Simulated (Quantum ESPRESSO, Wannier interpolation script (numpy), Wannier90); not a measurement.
# Fe4N: cost and accuracy of the Hall conductivities, part 3 of 4

Cheaper and tighter settings are run for Fe4N. Which results move, and what do they cost?

Quantum ESPRESSO and Wannier90; PBE, plane waves, spinors with spin–orbit coupling; Wannier interpolation.

So far. Step 7 (Self-consistent run, Quantum ESPRESSO): The run ends ferromagnetic, in the typed pattern. Step 7 (Self-consistent run, Quantum ESPRESSO): Against the run before, the free energy moves by -311 meV an atom.

**9. Sums over the zone**

Level of this step: Wannier interpolation of PBE plane-wave DFT on spinors with spin-orbit coupling, PseudoDojo norm-conserving fully relativistic potentials; rigid bands, intrinsic parts; majority spin along the axis (Wannier interpolation script (numpy)).

The same sums are made on Wannier90's model.

Contents of berry.in:

```
seed = w
model = wannier90
reduce_mesh = true
fermi_energy = 19.10597
temperature = 300
threads = 4
electrons = 37
moments = -0.000 0.000 1.967  0.000 0.000 1.967  -0.000 0.000 1.967  -0.000 -0.000 2.667  -0.000 -0.000 0.034
meshes = 16 16 16  40 40 40  56 56 56
outer_window = 0.5 71.98
frozen_window = 0.5 22.11
broadening = 0.2
plane = -0.5 -0.5 -0.0  1 0 0  0 1 0
plane_points = 61
node_window = 0.2
node_mesh = 10
```

Run with:

```
$ python berry.py berry.in
```

Log:

```text
Wannier interpolation of Berry-phase quantities

 bands 162, functions 80, k-points 64 (4 4 4), neighbours 6
 states in the outer window: 152 to 161; frozen: 48 to 51
 subspace: Omega_I = 41.0921 A^2 [...]; least singular value of the projections 2.39e-01; [...]; share on the trial orbitals 0.9876
 total spread 53.3273 A^2
   n      centre (A)                     spread (A^2)
   1   -0.2460    2.0466    1.3094     0.8310
   2    0.2023    2.3347    2.1783     0.8446
   3   -0.1752    1.9844    2.4306     0.8181
   4    0.1272    2.0183    1.2270     0.8292
   5    0.5284    2.0096    1.7289     0.8580
   6   -0.5594    1.9074    1.9179     0.8741
[...]
sums are averaged over 16 operations of the point group (8 with time reversal)
 Fermi level of the model for 37 electrons at 300 K: 19.1198 eV (+14 meV from the typed one)
 model ready after 29 s

 anomalous Hall conductivity at the Fermi level (S/cm)
   mesh            T = 0: yz          zx          xy    |  T: yz          zx          xy       seconds   points summed
   16   16   16          0.0         0.0      -977.8  |         0.0         0.0     -1233.0      19.8      4096
   40   40   40          0.0         0.0      -869.6  |         0.0         0.0     -1390.7      39.2      8064
   56   56   56          0.0         0.0     -1349.3  |         0.0         0.0     -1083.1      87.6     18432
 mesh 16 16 16: spin Hall z:xy x:yz y:zx     -31.1     -35.1    -155.6; orbital    2007.0    2046.4    2066.2; Nernst   0.000   0.000  -5.932
 mesh 40 40 40: spin Hall z:xy x:yz y:zx      15.7     -68.7     -95.3; orbital    2024.5    2049.2    2097.2; Nernst   0.000   0.000  -0.970
 mesh 56 56 56: spin Hall z:xy x:yz y:zx      11.5     -64.2     -86.2; orbital    2014.2    2030.6    2071.3; Nernst   0.000   0.000  -4.763
 largest part removed by the averaging on the shifted mesh 16 16 16 (noise of model and mesh): ahc 76, shc 39, ohc 102

 at the Fermi level, T = 300 K: states below 37.000, density of states 6.804 /eV a cell
 anomalous Nernst conductivity yz zx xy (A/(m K)):     0.000     0.000    -4.763
 plasma energies xx yy zz (eV):    4.109    4.109    4.113
 spin moment of the model (muB):    0.000    0.000    9.338
 orbital moment about the atoms (muB):   0.0000   0.0000   0.2893
 spin Hall conductivity ((hbar/e) S/cm); rows current, columns field
   x         0.0        0.0        0.0
             0.0        0.0      -64.2
             0.0       86.2        0.0
   y         0.0        0.0       64.2
             0.0        0.0        0.0
           -86.2        0.0        0.0
   z         0.0       11.5        0.0
           -11.5        0.0        0.0
             0.0        0.0        0.0
 orbital (atom-centred) Hall conductivity ((hbar/e) S/cm); rows current, columns field
   x         0.0        0.0        0.0
             0.0        0.0     2030.6
             0.0    -2071.3        0.0
   y         0.0        0.0    -2030.6
             0.0        0.0        0.0
          2071.3        0.0        0.0
   z         0.0     2014.2        0.0
         -2014.2        0.0        0.0
             0.0        0.0        0.0
[...]
curvature map on 61 x 61 points: largest |Omega| x y z (A^2)    30858.3    29725.1      970.7

 touching points of neighbouring bands within 0.2 eV: 40 found (41 s; the search isn't exhaustive)
    k (fractional)              lower band  E-EF (eV)  Chern number
  -0.4539  -0.1597  -0.1170       37       0.171 line or unresolved
  -0.1940  -0.1911   0.2250       36       0.064 line or unresolved
  -0.0991   0.1162  -0.1667       38       0.184 line or unresolved
  -0.2900  -0.3893   0.0025       37      -0.052 line or unresolved
   0.0191   0.1553   0.1652       38       0.167 line or unresolved
   0.2296   0.2288   0.2182       36       0.067 line or unresolved
   0.2390   0.2788  -0.0888       38       0.027 line or unresolved
   0.0448  -0.0421  -0.2330       38       0.173 line or unresolved
   0.3830  -0.2869  -0.0004       37      -0.044 line or unresolved
  -0.2832   0.2367  -0.0890       38       0.032 line or unresolved
  -0.1520  -0.4729  -0.1249       37       0.193 line or unresolved
   0.1967  -0.2034  -0.1649       37       0.057 line or unresolved
   0.2356  -0.2820  -0.0904       38       0.031 line or unresolved
  -0.3785  -0.2880  -0.0015       37      -0.041 line or unresolved
   0.1552   0.0448   0.1541       38       0.176 line or unresolved
  -0.3841  -0.1941  -0.0049       38       0.081 line or unresolved
  -0.1977  -0.1926   0.1750       37       0.063 line or unresolved
  -0.4628  -0.0001  -0.2810       37      -0.079 line or unresolved
   0.2841   0.2384  -0.0874       38       0.029 line or unresolved
   0.3155   0.3166  -0.0478       36      -0.032 line or unresolved
  -0.2849   0.4046  -0.0005       37      -0.053 line or unresolved
   0.3012   0.0004   0.4002       36      -0.086 line or unresolved
   0.3131  -0.0007  -0.3783       36      -0.085 line or unresolved
  -0.3428  -0.1469  -0.1470       37       0.094 line or unresolved
   0.1643   0.1659   0.2412       38       0.068 line or unresolved
  -0.3149   0.3139   0.0490       36      -0.030 line or unresolved
   0.2087  -0.2288  -0.1437       38       0.074 line or unresolved
   0.4086  -0.2889  -0.2799       38       0.021 line or unresolved
  -0.0998   0.2599  -0.2595       38       0.034 line or unresolved
   0.1857  -0.1976  -0.1837       37       0.065 line or unresolved
  -0.0001  -0.4892  -0.2780       37      -0.079 line or unresolved
   0.3176   0.3207   0.0445       36      -0.037 line or unresolved
  -0.0005   0.3085  -0.3858       36      -0.086 line or unresolved
  -0.1464  -0.2995  -0.1729       37       0.061 line or unresolved
  -0.2865   0.4068  -0.2791       38       0.024       +1
  -0.4927  -0.4995  -0.1278       37       0.029 line or unresolved
   0.2210   0.2240  -0.2152       36       0.067 line or unresolved
   0.4928  -0.4980  -0.1282       37       0.027 line or unresolved
  -0.0052  -0.4973   0.4999       36      -0.005 line or unresolved
  -0.4954   0.2823  -0.0001       36      -0.087 line or unresolved

 done after 245 s
```

Run time: 4.1 min. Hardware: 4 threads of Arm Neoverse V2, shared host; peak memory 1.1 GiB; 12 min of CPU time.

The model follows the run's bands within 1.5 eV of the Fermi energy to 6.9 meV r.m.s. and 88 meV at worst, inside the 50 and 400 meV that were set as limits.

On the meshes from coarse to fine the Hall conductivity along the spin axis at 300 K reads -1233, -1391 and -1083 S/cm. The last step changes it by about 28 %, so the sum is not converged.

On the meshes from coarse to fine the spin Hall component z:xy at 300 K reads -31, 16 and 12 (hbar/e) S/cm. The value is small, and the last step changes it by about 4.

**10. The state with spin–orbit coupling, Quantum ESPRESSO**

The chain is run anew with the cutoff, the self-consistent mesh, the Wannier mesh and the top of the frozen window raised together, so their effects aren't told apart.

Starting order: parallel moments, majority spin along (0.00, 0.00, 1.00).

Contents of scf.in:

```
&control
  calculation = 'scf', prefix = 'w', outdir = './tmp', pseudo_dir = './pseudo'
/
&system
  ibrav = 0, nat = 5, ntyp = 2
  ecutwfc = 90
  occupations = 'smearing', smearing = 'fd', degauss = 0.003675
  nbnd = 115
  noncolin = .true., lspinorb = .true.
  starting_magnetization(1) = 0.262, angle1(1) = 0.0000, angle2(1) = 0.0000
/
&electrons
  conv_thr = 1e-09, mixing_beta = 0.4, mixing_mode = 'plain', electron_maxstep = 100
/
CELL_PARAMETERS angstrom
 3.67367300 0.00000000 0.00000000
 0.00000000 3.67367300 0.00000000
 0.00000000 0.00000000 3.67367300
ATOMIC_SPECIES
 Fe 1.0 Fe.upf
 N 1.0 N.upf
ATOMIC_POSITIONS crystal
 Fe 0.00000000 0.50000000 0.50000000
 Fe 0.50000000 0.50000000 0.00000000
 Fe 0.50000000 0.00000000 0.50000000
 Fe 0.00000000 0.00000000 0.00000000
 N 0.50000000 0.50000000 0.50000000
K_POINTS automatic
 7 7 7 0 0 0
```

Run with:

```
$ OMP_NUM_THREADS=1 mpirun -n 4 pw.x -nk 4 -in scf.in > scf.out
```

Log:

```text
[excerpt: banner, timings and solver notes left out]
[banner, memory and clock lines left out]
     bravais-lattice index     =            0
     lattice parameter (alat)  =       6.9422  a.u.
     unit-cell volume          =     334.5785 (a.u.)^3
     number of atoms/cell      =            5
     number of atomic types    =            2
     number of electrons       =        69.00
[...]
xc contribution           =    -148.74140069 Ry
     ewald contribution        =    -711.61345931 Ry
     total magnetization       =    -0.00     0.00     8.97 Bohr mag/cell
     absolute magnetization    =     9.37 Bohr mag/cell
     convergence has been achieved in  19 iterations
     XML data file, charge density, pseudopotentials, collected wavefunctions
                                        0.00s GPU  (     604 calls)
                                        0.00s GPU  (     604 calls)
[key lines of the parts left out:]
!    total energy              =   -1023.32435935 Ry
the Fermi energy is    19.1069 ev
```

Elapsed: 6.3 min, on 4 MPI ranks.

This step gave:

| Quantity | Value |
| --- | --- |
| Fermi energy | 19.11 eV |
| magnetization | 0, 0, 8.97 μB |
| absolute magnetization | 9.37 μB |

The run ends ferromagnetic, in the typed pattern.

Against the run before, the free energy moves by -37 meV an atom.

**11. Subspace and localisation**

Wannier90 is run for this member, with up to 200 localisation steps.

Contents of w.win:

```
num_wann = 80
num_bands = 162
exclude_bands = 1-32
dis_win_max = 70.78
dis_froz_max = 23.11
dis_num_iter = 200
dis_conv_tol = 1e-7
dis_mix_ratio = 0.8
num_iter = 200
conv_tol = 1e-6
conv_window = 4
num_print_cycles = 50
guiding_centres = true
spinors = true
spn_formatted = true
write_u_matrices = true
begin projections
f=0.000000,0.500000,0.500000:s;p;d
f=0.500000,0.500000,0.000000:s;p;d
f=0.500000,0.000000,0.500000:s;p;d
f=0.000000,0.000000,0.000000:s;p;d
f=0.500000,0.500000,0.500000:s;p
end projections
begin unit_cell_cart
ang
 3.67367300 0.00000000 0.00000000
 0.00000000 3.67367300 0.00000000
 0.00000000 0.00000000 3.67367300
end unit_cell_cart
begin atoms_frac
Fe 0.00000000 0.50000000 0.50000000
Fe 0.50000000 0.50000000 0.00000000
Fe 0.50000000 0.00000000 0.50000000
Fe 0.00000000 0.00000000 0.00000000
N 0.50000000 0.50000000 0.50000000
end atoms_frac
mp_grid = 5 5 5
begin kpoints
 0.0000000000 0.0000000000 0.0000000000
 0.0000000000 0.0000000000 0.2000000000
 0.0000000000 0.0000000000 0.4000000000
 ... (the rest of the uniform mesh)
end kpoints
```

Run with:

```
$ OMP_NUM_THREADS=1 mpirun -n 4 wannier90.x w > wannier90.out
```

Log:

```text
[excerpt: banners, tables of k-points and intermediate centres left out]
                                    SYSTEM
                                    ------
                              Lattice Vectors (Ang)
                    a_1     3.673673   0.000000   0.000000
                    a_2     0.000000   3.673673   0.000000
                    a_3     0.000000   0.000000   3.673673
                   Unit Cell Volume:      49.57943  (Ang^3)
                        Reciprocal-Space Vectors (Ang^-1)
                    b_1     1.710328   0.000000   0.000000
[...]
 All done: wannier90 exiting
```

Read from the output:

- gauge-invariant spread: 42.60 Å²
- diagonal spread: 7.35e-4 Å²
- off-diagonal spread: 14.63 Å²
- total spread: 57.24 Å²

Interpolated by postw90 (geninterp) along a path through the zone, the model misses the run's bands near the Fermi energy by 4.5 meV r.m.s. (35 meV at most).

[end of part 3 of 4]

[Logs and program files are shortened in this print: banners, set-up blocks, solver, clock and traceback lines can be left out without a mark of their own.]

[Logs are printed without paths, hosts, clocks, repeated set-up lines and the standing remarks that a program may print on its own settings, such as how far it seeks lower states.]

[Hosts, paths, dates, database ids (printed as entryN), source tags and the programs' standing remarks are cut or masked in the printed files.]

[Where a cell is said to come from a database of computed structures, the database is the Materials Project.]

[Lattice constants of own cells that a recipe calls measured were typed without a cited source.]

[This study's Quantum ESPRESSO runs used version 7.5.]
